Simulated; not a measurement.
# H_i (bond centre, by O) (−1) in a 84-atom cell of NbPO5 (P4/n), part 3 of 3

Aim: the structure, spin and electronic states of H_i (bond centre, by O) in NbPO5 (P4/n) with charge −1. The model is a cell of 84 host atoms with 1 H put in.

Plane-wave PAW DFT, LDA; relaxation and single points of a defect supercell at fixed charge in a uniform background.

So far. Step 2 (Relaxation, LDA): After 100 cycles the residual stands at 0.52, against 0.46 at cycle 51 and a least value of 0.034. The cap of 100 cycles in the input ended the loop.

### 4. Single point on the relaxed structure

Level of this step: plane-wave PAW DFT, LDA; single point of a charged defect supercell on the structure relaxed with LDA.

The relaxed structure is kept and the sampling changed to a 2×2×2 shifted mesh. This run also reports how far each state near the gap is spread.

The sampling is now a 2×2×2 shifted mesh.

Input file qm1.point/input.yaml:

```yaml
crystal:
  checkpoint: "../qm1.relax_smeared.run"
  host: checkpoint
total_charge: -1
basis:
  ecutwfc: 420
  xc_grid: 2
hamiltonian:
  xc: lda
kpoints:
  mp_grid: { grid: [2, 2, 2], shift: [0.5, 0.5, 0.5] }
scf:
  occupations: { method: fermi_dirac, width: 0.01 }
  max_iter: 100
output:
  forces: true
  eigenvalues: true
  charged_corrections:
    epsilon: [4.27, 4.27, 4.29]
    static_epsilon: [14.26, 14.26, 9.26]
    defect_position: [0.25, 0.75, 0.671384]
  eigenstates: { localisation: true }
  populations: true
  band_densities: [{ bands: [v1, v1] }, { bands: [c1, c1] }]
  write_density: true
  write_potential: true
  volumetric_format: npy
checkpoint:
  write: "../qm1.point.run"
  compress: false
  write_wavefunctions: false
  write_every: 100000
```

The run is started by

```
$ dft run input.yaml --threads 4 --pin off --max-ram 6594MiB --backend cpu --events-out ev --progress --plain --runs-dir out
```

Numbers of over 12 decimals in the logs are rounded to 6 here.

The program printed:

```text
[...]
crystal.checkpoint: the structure is that of <dir>, a `relax` run, at its step 18: its result, under lda at a charge of -1 e; 85 atoms read, 0 with a starting moment; no density is read with it (checkpoint.read); crystal.structure_sha256 for this input is
[...]
Crystal: 85 atoms, lattice volume = 978.830 Å³
Basis set: ecut = 420 eV, 19123 PW (Γ), exchange–correlation on 128×128×160 points (8 copies of the dense FFT grid, shifted against one another)
Bands: 374, of which v1, the nominal top of the filled ones, is band 289 counted from 1 (288 counted from 0)
Symmetry: 1 space group operations
[...]
k-points: 4 of 8 (time reversal used)
[...]
SCF iter   1: F=—  HF=-95407.502006 eV  |F-HF|=—  |Δ(HF+E_count)|=         —  Δρ=2.51e-2  dr2=8.26e0  ethr=1.77e-3  ⟨swp⟩=6.0  Hψ=6390  notcnv=0  defer=249
[...]
SCF iter  16: F=-95405.797447 eV  HF=-95405.797447 eV  |F-HF|=1.63e-8  |Δ(HF+E_count)|=   6.24e-9  Δρ=1.37e-6  dr2=2.57e-8  ethr=1.73e-11  ⟨swp⟩=8.8  Hψ=8344  notcnv=0
SCF 1 converged in 16 iterations: F = -95405.797447 eV  dr2 = 2.57e-8
[...]
SCF converged after 16 iterations
Free energy (F): -95405.797447 eV
[...]
Internal energy: -95405.778305 eV  (E = F + TS)
E sigma→0 (E₀):  -95405.787876 eV
Entropy (-TS):   -0.019143 eV (-0.225 meV/atom)
Fermi energy:    9.224256 eV
[...]
--- Forces (eV/Å), atoms counted from 1 ---
  atom   1  Nb     0.00472283    -0.01523114    -0.05093438
  atom   2  Nb    -0.00675164    -0.00363433    -0.00556651
  [... 26 atoms left out ...]
  atom  29  Nb     0.08478908     0.02201048    -0.22905505
  [... 7 atoms left out ...]
  atom  37  O     -0.06816414    -0.02902811    -0.06205044
  [... 4 atoms left out ...]
  atom  42  O     -0.06958156    -0.01540164    -0.03915124
  [... 14 atoms left out ...]
  atom  57  Nb     0.02070808     0.00636369     0.17715448
  [... 7 atoms left out ...]
  atom  65  O      0.00822310     0.01441669    -0.16765426
  [... 11 atoms left out ...]
  atom  77  O      0.01583016     0.03010085     0.00325783
  [... 1 atom left out ...]
  atom  79  O     -0.02717564    -0.00869631     0.01426844
  [... 1 atom left out ...]
  atom  81  O     -0.00581478    -0.01026669     0.00503273
  [... 1 atom left out ...]
  atom  83  O      0.03328239     0.00416209     0.00953041
  [... 1 atom left out ...]
  atom  85  H     -0.02283980    -0.01252536     0.00359967
  max |Σ_I F_I| component: 1.14e-5 eV/Å
[...]
F Makov-Payne    = n/a  (the rows are of the electrons' constant alone; dft place-levels tells what screens the charge)
[...]
--- Band table (eV) ---
[...]
[... further k-points left out ...]
--- Löwdin populations: 85 sites ---
  site symbol       q [e]
     0     Nb     11.5855
     1     Nb     11.4894
  [... 26 atoms left out ...]
    28     Nb     11.5234
  [... 7 atoms left out ...]
    36      O      6.6960
  [... 4 atoms left out ...]
    41      O      6.7069
  [... 14 atoms left out ...]
    56     Nb     11.5434
  [... 7 atoms left out ...]
    64      O      6.5087
  [... 11 atoms left out ...]
    76      O      6.6984
  [... 1 atom left out ...]
    78      O      6.6872
  [... 1 atom left out ...]
    80      O      6.6860
  [... 1 atom left out ...]
    82      O      6.7029
  [... 1 atom left out ...]
    84      H      0.6342
  spilling = 0.010855 (of n_electrons = 578.000000)
--- Band densities, each state counted as filled ---
  window                                       electrons  max residual (eV)  cut levels
  bands: [v1, v1]                               2.000000             5.0e-9           0
  bands: [c1, c1]                               2.000000             6.9e-9           0
```

The job ended after 3.1 min (4 threads of Arm Neoverse V2, shared host; peak memory 3.8 GiB; 12 min of CPU time).

Under LDA at a 2×2×2 shifted mesh the largest force component on this structure is 0.28 eV/Å, so it isn't at rest in these settings.

States next to the filling edge at the first k-point, on the run's own zero (eigenstates.tsv). The participation number counts the atoms that a state is spread over, of 85; bands count from 0.

```
spin  band  energy (eV)  occupation  participation  largest share on  share
both   284        5.641        2.00           44.9               O21   0.04
both   285        5.671        2.00           50.6               O15   0.04
both   286        5.736        2.00           42.0               O25   0.04
both   287        5.792        2.00           39.7               O39   0.04
both   288        9.215        1.42           13.8               Nb1   0.18
both   289        9.237        0.43            8.6               Nb1   0.24
both   290        9.357        0.00           21.4              Nb30   0.11
both   291        9.405        0.00           13.2              Nb58   0.19
both   292        9.420        0.00           17.8              Nb30   0.16
both   293        9.453        0.00           16.0              Nb29   0.17
both   294        9.455        0.00           19.8              Nb32   0.11
```

Valence electrons by atom (Löwdin), nearest atoms first, with the excess over far atoms of the same element, which can also hold differences between inequivalent host sites (the log counts sites from 0):

| atom | distance from the centre (Å) | electrons | excess |
| --- | --- | --- | --- |
| O37 | 0.95 | 6.696 | 0.056 |
| Nb57 | 1.17 | 11.543 | 0.041 |
| H85 | 1.53 | 0.634 | - |
| O83 | 2.25 | 6.703 | 0.063 |
| O77 | 2.26 | 6.698 | 0.058 |
| O79 | 2.26 | 6.687 | 0.047 |
| O81 | 2.26 | 6.686 | 0.046 |
| O65 | 3.05 | 6.509 | -0.132 |

Electrostatic potential energy in the ac plane at fractional y = 0.750, through the centre, with atoms of Nb and O and H within 0.45 Å of it. With pseudopotentials it is smooth inside the atoms' cores, unlike the true potential.

Ten even steps from '0' (-70 eV) to '9' (13 eV), each cell a mean:
```
9999975699999999742247999
9999852479999998620016899
9999975689999999741147999
9999876789999999987678999
9998620158999999998899999
9998400037999999974469999
9998742368999999974369999
9999887889999999986689999
9998766899999999852247999
9976533799999999620016899
9998756899999999741137899
9999988899999999986678999
9998753578999999998899999
9998510047999999974469999
9998510148999999974469999
9999864579999999986689999
9999975689999999742247999
9999852479999998620016899
9999975689999999741137999
9999987899999999986678999
9998632368999999998899999
9998400047999999974469999
9998620258999999974469999
9999876789999999986689999
```
Columns run along a (9.0 Å; values clipped at the 3rd and 97th percentile), rows up along c (12.0 Å). Atoms in or near the plane, at fractional coordinates: Nb at (0.25, 0.09), Nb at (0.75, 0.26), O at (0.26, 0.26), O at (0.75, 0.08), Nb at (0.25, 0.41), Nb at (0.75, 0.59), O at (0.22, 0.59), O at (0.75, 0.41), Nb at (0.25, 0.77), Nb at (0.75, 0.93), O at (0.25, 0.93), O at (0.75, 0.74), H at (0.12, 0.60).

Valence density in the ac plane at fractional y = 0.750, through the centre, with atoms of Nb and O and H within 0.45 Å of it. It is the smooth field of the valence electrons, not physical close to the nuclei.

Ten even steps from '_' (0.0 e/Å³) to '@' (6.8 e/Å³), each cell a mean:
```
__________::==--__________________::++++::________
________..++@@**..______________..==####++..______
__________::++--..________________::++++--________
__________..::..____________________....__________
________..==**++::__________________....__________
________::**####--________________::**##--________
________..--==--..________________::####--________
____________..____________________..::::..________
________..==--..__________________::==++::________
______..==@@%%::________________..==####++..______
________::==--..__________________::++**--..______
____________________________________....__________
__________::--::____________________....__________
________::**##**::________________::####::________
________::++##**::________________::####--________
__________::::::__________________..::::..________
__________::==--..________________::==++::________
________..++@@##..______________..==####++..______
__________::++--..________________::++++--________
____________....____________________....__________
________..--++--..__________________....__________
________::**####--________________::####::________
________..++**++::________________::####::________
__________......__________________..::::..________
```
Columns run along a (9.0 Å), rows up along c (12.0 Å). Atoms in or near the plane, at fractional coordinates: Nb at (0.25, 0.09), Nb at (0.75, 0.26), O at (0.26, 0.26), O at (0.75, 0.08), Nb at (0.25, 0.41), Nb at (0.75, 0.59), O at (0.22, 0.59), O at (0.75, 0.41), Nb at (0.25, 0.77), Nb at (0.75, 0.93), O at (0.25, 0.93), O at (0.75, 0.74), H at (0.12, 0.60).

From the caveats of place-levels on the LDA run of this state at a 2×2×2 shifted mesh, each cut to its opening words:

- charge −1: how wide its charge is, is not read beside other atoms or cores, and a band state would take no correction
- charge −1: a band-filling correction moves a carrier to the host's band edge, which changes its energy by -0.049 eV
- charge −1: its alignment with the host at atomic sites is doubtful: the mean over the far sites moves by -0.0561 eV from their farther parts to their nearer, more than [...]
- charge −1: its sublattices stand up to 0.0521 Å off the host's, which by the two runs' forces adds about +0.03 eV to its energy against the host's, and moves the band [...]

### 5. Outcome

| Quantity | Value |
| --- | --- |
| charge | −1 |
| total moment | none, the run has no spin polarisation |
| energy gained in the first finished relaxation of this state as set up | 36.79 eV, from the start as set up |
| largest displacement from the places given at the start | 1.54 Å |
| neighbours of H85 | O 0.99, O 1.94, O 2.34, Nb 2.43, O 2.46, P 2.52, Nb 2.54, O 2.56 Å |
| states at the filling edge | filled in part |

At charge −1 the cell relaxes by 36.79 eV from its start (a figure that depends in part on that start) in its first finished relaxation; after the last one (LDA) atoms stand up to 1.54 Å from the places given at the start. place-levels (LDA) holds charge −1 at 0 μB, and puts (0/−1) at 3.37 eV (with band filling) above the valence top, with a gap of 3.34 eV. The energy fell by 36.791 eV from the randomly displaced start; against the sites as typed, H85 ends farthest off, by 1.54 Å, once the mean shift is taken out. H85 ends 1.53 Å from where it was put, so the defect's name tells the start alone. Under LDA at a 2×2×2 shifted mesh, some levels at the filling edge are filled in part, under a smearing of 0.01 eV. Under LDA at a 2×2×2 shifted mesh, the place-levels run that reads this state adds a band-filling term of -0.05 eV, which it does where it finds carriers beyond a band edge of the host. Fixed occupations did not converge here, and a width of 0.01 eV did. Filled and empty levels lie under 1 eV apart, and no spin-polarised run was made, so a triplet could lie lower. Limits: LDA makes the gap too small and tends to spread out bound carriers; force components of up to 0.28 eV/Å remain in a run at the final settings.

[Logs are printed without paths, hosts, clocks, repeated set-up lines and the standing remarks that a program may print on its own settings, such as how far it seeks lower states.]

[Hosts, paths, dates, database ids (printed as entryN), source tags and the programs' standing remarks are cut or masked in the printed files.]

[A defect's name tells the site on which it was built; relaxed atoms can leave that site.]

[For some hosts the program warned that the k-mesh of the response run may be too coarse for force constants and the static dielectric constant; such warnings are not shown here.]
